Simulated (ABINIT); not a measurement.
# Beyond one shot: GaS (P6_3/mmc), part 3 of 3

Aim: iterate the self-energy on GaS (P6_3/mmc) and follow the gap from cycle to cycle.

ABINIT 10.8.3; PBE and many-body steps on it, plane waves. Known limits of the many-body steps: not at the basis limit; no spin-orbit coupling; coarse k mesh.

So far. Step 11 (QSGW, cycle 3): Against the cycle before, the gap moves by −0.016 eV.

## (14) QSGW, cycle 4

This step: QSGW on PBE, plane waves, norm-conserving pseudopotentials.

Input file run.abi:

```
acell 3*1.0 Angstrom
rprim 
  3.585000000019 -0.000000000004 0.000000000000
  -1.792500000006 3.104701072586 0.000000000000
  0.000000000000 0.000000000000 15.500000000000
ntypat 2
znucl 31 16
natom 8
typat 1 1 1 1 2 2 2 2
xred 
  0.333333333333 0.666666666667 0.170000000000
  0.666666666667 0.333333333333 0.670000000000
  0.333333333333 0.666666666667 0.330000000000
  0.666666666667 0.333333333333 0.830000000000
  0.333333333333 0.666666666667 0.600000000000
  0.666666666667 0.333333333333 0.100000000000
  0.333333333333 0.666666666667 0.900000000000
  0.666666666667 0.333333333333 0.400000000000
pp_dirpath "pseudos"
pseudos "Ga.upf, S.upf"
ecut 45
ngkpt 3 3 1
nshiftk 1
shiftk 0 0 0
kptopt 1
chksymbreak 0
istwfk *1
occopt 1
irdwfk 1
optdriver 4
nband 184
gwcalctyp 28
ecutsigx 45
symsigma 0
nkptgw 3
kptgw 
  0.0000000000 0.0000000000 0.0000000000
  0.3333333333 0.0000000000 0.0000000000
  0.3333333333 0.3333333333 0.0000000000
bdgw 
  41 60
  41 60
  41 60
ecuteps 4
irdscr 1
ppmodel 1
irdqps 1
rhoqpmix 0.3
indata_prefix "in"
outdata_prefix "out"
tmpdata_prefix "tmp"
```

Launch:

```sh
OMP_NUM_THREADS=1 mpirun -n 8 abinit run.abi > log
```

Numbers of over 12 decimals in the logs are rounded to 6 here.

The program printed:

```text
.Version 10.8.3 of ABINIT. v10.8.2 released Aug 2026.

 Symmetries : space group P6_3/m m c (#194); Bravais hP (primitive hexag.)
[... echo of the input left out ...]
== DATASET  1 ==================================================================
-   mpi_nproc: 8, omp_nthreads: 1 (-1 if OMP is not activated)

--- !DatasetInfo
iteration_state: {dtset: 1, }
dimensions: {natom: 8, nkpt: 3, mband: 184, nsppol: 1, nspinor: 1, nspden: 1, mpw: 16842, }
cutoff_energies: {ecut:  45.0, pawecutdg:  -1.0, }
[...]
Convergence of QP corrections
 >>>>> For spin  1 <<<<<
.  kptgw no:  1; Maximum DeltaE = (   0.000   0.000) for band index:  1
.  kptgw no:  2; Maximum DeltaE = (   0.000   0.000) for band index:  7
.  kptgw no:  3; Maximum DeltaE = (  -0.016   0.009) for band index:  2

== END DATASET(S) ==============================================================
================================================================================

 -outvars: echo values of variables after computation  --------
           etotal      0.0000000000E+00
            nband         184
             nkpt           3
          spgroup         194
 [... the other variables as echoed above ...]

 Calculation completed.
```

It took 48 s on 8 MPI ranks of AMD EPYC 9R45, shared host; peak memory 5.1 GiB; 6.3 min of CPU time.

This step gave:

| Property | Result |
| --- | --- |
| quasiparticle gap on the points computed | 2.645 eV |
| gap of the density functional on the mesh | 1.644 eV |
| k of the valence top | 0, 0, 0 |
| k of the conduction bottom | 0.3333, 0.3333, 0 |
| least direct quasiparticle gap on the computed points | 3.109 eV |

Against the cycle before, the gap moves by −0.018 eV.

## (15) Screening, 3×3×1 mesh, 184 bands, screening to 108.8 eV

This step: RPA screening on PBE, plane waves, norm-conserving pseudopotentials.

run.abi: that of step 14 with these lines changed.

```diff
@@ -29,21 +29,13 @@
 irdwfk 1
-optdriver 4
+optdriver 3
 nband 184
+ecuteps 4
+inclvkb 2
+awtr 1
+symchi 1
 gwcalctyp 28
-ecutsigx 45
-symsigma 0
-nkptgw 3
-kptgw 
-  0.0000000000 0.0000000000 0.0000000000
-  0.3333333333 0.0000000000 0.0000000000
-  0.3333333333 0.3333333333 0.0000000000
-bdgw 
-  41 60
-  41 60
-  41 60
-ecuteps 4
-irdscr 1
-ppmodel 1
-irdqps 1
-rhoqpmix 0.3
+mbpt_sciss 1.266 eV
+nqptdm 1
+qptdm 
+  0 0 0
 indata_prefix "in"
```

The program printed:

```text
.Version 10.8.3 of ABINIT. v10.8.2 released Aug 2026.

 Symmetries : space group P6_3/m m c (#194); Bravais hP (primitive hexag.)
[... echo of the input left out ...]
== DATASET  1 ==================================================================
-   mpi_nproc: 8, omp_nthreads: 1 (-1 if OMP is not activated)

--- !DatasetInfo
iteration_state: {dtset: 1, }
dimensions: {natom: 8, nkpt: 3, mband: 184, nsppol: 1, nspinor: 1, nspden: 1, mpw: 16842, }
cutoff_energies: {ecut:  45.0, pawecutdg:  -1.0, }
[...]
[... chi0 elements left out ...]
 For q-point:  0.000010 0.000020 0.000030
  dielectric constant =   7.9162
  dielectric constant without local fields =   8.9067

  Average fulfillment of the sum rule on Im[epsilon] for q-point    1 :     38.58  [%]
[... wings left out ...]
== END DATASET(S) ==============================================================
================================================================================

 -outvars: echo values of variables after computation  --------
           etotal      0.0000000000E+00
            nband         184
             nkpt           3
          spgroup         194
 [... the other variables as echoed above ...]

 Calculation completed.
```

Elapsed: 42 s, on 8 MPI ranks; peak memory 4.2 GiB; 5.5 min of CPU time.

Numbers from this step:

- ε∞ with local fields, on this mesh, along the program's q direction: 7.916
- the same without local fields: 8.907
- plasma frequency: 29.38 eV
- plane waves in the screening matrix: 393

This screening uses the functional's bands under a rigid shift, the mean opening of the cycle before.

## (16) Screening, 3×3×1 mesh, 184 bands, screening to 108.8 eV

This step: RPA screening on PBE from quasiparticle energies and orbitals, plane waves, norm-conserving pseudopotentials.

run.abi: that of step 15 with these lines changed.

```diff
@@ -35,7 +35,8 @@
 symchi 1
+irdqps 1
 gwcalctyp 28
-mbpt_sciss 1.266 eV
-nqptdm 1
+nqptdm 2
 qptdm 
-  0 0 0
+  0.3333333333 0.0000000000 0.0000000000
+  0.3333333333 0.3333333333 0.0000000000
 indata_prefix "in"
```

Input file mrgscr.stdin:

```
2
merged
q0_SCR
out_SCR
1
```

Launch:

```sh
OMP_NUM_THREADS=1 mpirun -n 8 abinit run.abi > log; mrgscr < mrgscr.stdin
```

The program printed:

```text
.Version 10.8.3 of ABINIT. v10.8.2 released Aug 2026.

 Symmetries : space group P6_3/m m c (#194); Bravais hP (primitive hexag.)
[... echo of the input left out ...]
== DATASET  1 ==================================================================
-   mpi_nproc: 8, omp_nthreads: 1 (-1 if OMP is not activated)

--- !DatasetInfo
iteration_state: {dtset: 1, }
dimensions: {natom: 8, nkpt: 3, mband: 184, nsppol: 1, nspinor: 1, nspden: 1, mpw: 16842, }
cutoff_energies: {ecut:  45.0, pawecutdg:  -1.0, }
[...]
q-point number  2        q = ( 0.333333, 0.333333, 0.000000) [r.l.u.]
--------------------------------------------------------------------------------
[... chi0 elements left out ...]
  Average fulfillment of the sum rule on Im[epsilon] for q-point    3 :     33.13  [%]

== END DATASET(S) ==============================================================
================================================================================

 -outvars: echo values of variables after computation  --------
           etotal      0.0000000000E+00
            nband         184
             nkpt           3
          spgroup         194
 [... the other variables as echoed above ...]

 Calculation completed.
```

Elapsed: 14 s, on 8 MPI ranks; peak memory 3.1 GiB.

Numbers from this step:

```
plasma frequency                    : 29.38 eV
plane waves in the screening matrix : 393
```

This screening reads the quasiparticle levels of the cycle before.

## (17) QSGW, cycle 5

This step: QSGW on PBE, plane waves, norm-conserving pseudopotentials.

run.abi: that of step 16 with these lines changed.

```diff
@@ -29,14 +29,21 @@
 irdwfk 1
-optdriver 3
+optdriver 4
 nband 184
-ecuteps 4
-inclvkb 2
-awtr 1
-symchi 1
-irdqps 1
 gwcalctyp 28
-nqptdm 2
-qptdm 
+ecutsigx 45
+symsigma 0
+nkptgw 3
+kptgw 
+  0.0000000000 0.0000000000 0.0000000000
   0.3333333333 0.0000000000 0.0000000000
   0.3333333333 0.3333333333 0.0000000000
+bdgw 
+  41 60
+  41 60
+  41 60
+ecuteps 4
+irdscr 1
+ppmodel 1
+irdqps 1
+rhoqpmix 0.3
 indata_prefix "in"
```

Launch:

```sh
OMP_NUM_THREADS=1 mpirun -n 8 abinit run.abi > log
```

The program printed:

```text
.Version 10.8.3 of ABINIT. v10.8.2 released Aug 2026.

 Symmetries : space group P6_3/m m c (#194); Bravais hP (primitive hexag.)
[... echo of the input left out ...]
== DATASET  1 ==================================================================
-   mpi_nproc: 8, omp_nthreads: 1 (-1 if OMP is not activated)

--- !DatasetInfo
iteration_state: {dtset: 1, }
dimensions: {natom: 8, nkpt: 3, mband: 184, nsppol: 1, nspinor: 1, nspden: 1, mpw: 16842, }
cutoff_energies: {ecut:  45.0, pawecutdg:  -1.0, }
[...]
Convergence of QP corrections
 >>>>> For spin  1 <<<<<
.  kptgw no:  1; Maximum DeltaE = (     NaN     NaN) for band index:  1
.  kptgw no:  2; Maximum DeltaE = (   0.000   0.000) for band index:  1
.  kptgw no:  3; Maximum DeltaE = (  -0.004   0.010) for band index:  2

== END DATASET(S) ==============================================================
================================================================================

 -outvars: echo values of variables after computation  --------
           etotal      0.0000000000E+00
            nband         184
             nkpt           3
          spgroup         194
 [... the other variables as echoed above ...]

 Calculation completed.
```

Elapsed: 47 s, on 8 MPI ranks; peak memory 5.1 GiB; 6.3 min of CPU time.

Numbers from this step:

* quasiparticle gap on the points computed: 2.637 eV
* gap of the density functional on the mesh: 1.644 eV
* k of the valence top: 0, 0, 0
* k of the conduction bottom: 0.3333, 0.3333, 0
* least direct quasiparticle gap on the computed points: 3.1 eV

Against the cycle before, the gap moves by −0.008 eV.

## (18) Side by side

Times are wall times on 8 MPI ranks of AMD EPYC 9R45, shared host, good to a factor of about two. A run's time includes the screening step that it read.

```csv
run,mesh,bands,screening cutoff (eV),DFT gap (eV),gap on the mesh (eV),direct (eV),ε∞ used,time
G0W0,3×3×1,184,108.8,1.644,2.755,2.755,9.64,58 s
"QSGW, cycle 1",3×3×1,184,108.8,1.644,2.580,3.056,9.64,95 s
"QSGW, cycle 2",3×3×1,184,108.8,1.644,2.679,3.130,8.00,1.7 min
"QSGW, cycle 3",3×3×1,184,108.8,1.644,2.663,3.125,7.91,92 s
"QSGW, cycle 4",3×3×1,184,108.8,1.644,2.645,3.109,7.90,1.8 min
"QSGW, cycle 5",3×3×1,184,108.8,1.644,2.637,3.100,7.92,1.7 min
```

## (19) What came out

| Property | Result |
| --- | --- |
| G0W0 | 2.755 eV |
| QSGW, cycle 1 | 2.580 eV |
| QSGW, cycle 2 | 2.679 eV |
| QSGW, cycle 3 | 2.663 eV |
| QSGW, cycle 4 | 2.645 eV |
| QSGW, cycle 5 | 2.637 eV |
| known limits | not at the basis limit; no spin-orbit coupling; coarse k mesh |

In words: Only the bands that the input lists are updated; the others, empty or deep, keep the functional's energies or take a rigid shift. QSGW ends at 2.64 eV, −0.12 eV from G0W0, after 5 cycles that took 7.4 min beside the first screening; the last moved the gap by 0.008 eV. Against experiment, by QSGW, cycle 5: the direct gap of 3.10 eV lies +0.05 eV from the measured 3.05 eV (direct, 77 K, quoted 2022); the gap of 2.64 eV lies +0.12 eV from the measured 2.52 eV (optical, 2022); the gap of 2.64 eV lies +0.06 eV from the measured 2.58 eV (transport, 300 K, 2024). An exciton line or allowed optical edge lies below the quasiparticle gap by the binding energy; a forbidden edge can push the onset above it. These are gaps on the mesh, at modest bands and cutoff. The calculation has static nuclei and no excitons; a measured gap holds zero-point and thermal motion, which mostly lowers it. Bands and cutoff are finite, so the gap is not at the basis limit. The miss can reach some tenths of an eV and take either sign; the mesh is an error of its own. In the G0W0 runs levels were corrected at 1 k point alone, so a gap called «on the mesh» is the least over those, and an edge elsewhere would be missed. A denser mesh or path gives a starting gap of 1.58 eV: the GW mesh misses a band edge, so its gaps are not the fundamental one. The 3×3×1 mesh is coarse for this cell, which bears on the long-range parts of exchange and screening. In the updated screening the q = 0 part is built from Kohn-Sham bands under a rigid shift, the other q from the quasiparticle levels. The many-body steps are scalar-relativistic: spin-orbit coupling is not in them.

[Paths, hosts, dates, memory and timing lines, banners, echoed tables and standing remarks are left out of the program output.]

[Logs are printed without paths, hosts, clocks, repeated set-up lines and the standing remarks that a program may print on its own settings, such as how far it seeks lower states.]

[Runs of the session that timed out or met a known fault of the program may be left out.]

[Hosts, paths, dates, database ids (printed as entryN), source tags and the programs' standing remarks are cut or masked in the printed files.]

[G0W0 gaps are taken among the corrected bands and points alone; a level outside them can change the order at an edge.]

[Where the unnamed code stands beside ABINIT at settings called matched, ABINIT's density can come from a denser mesh and the files from another edition; pairs whose starting gaps differed by over 0.03 eV were left out, so agreement reads better than it is.]
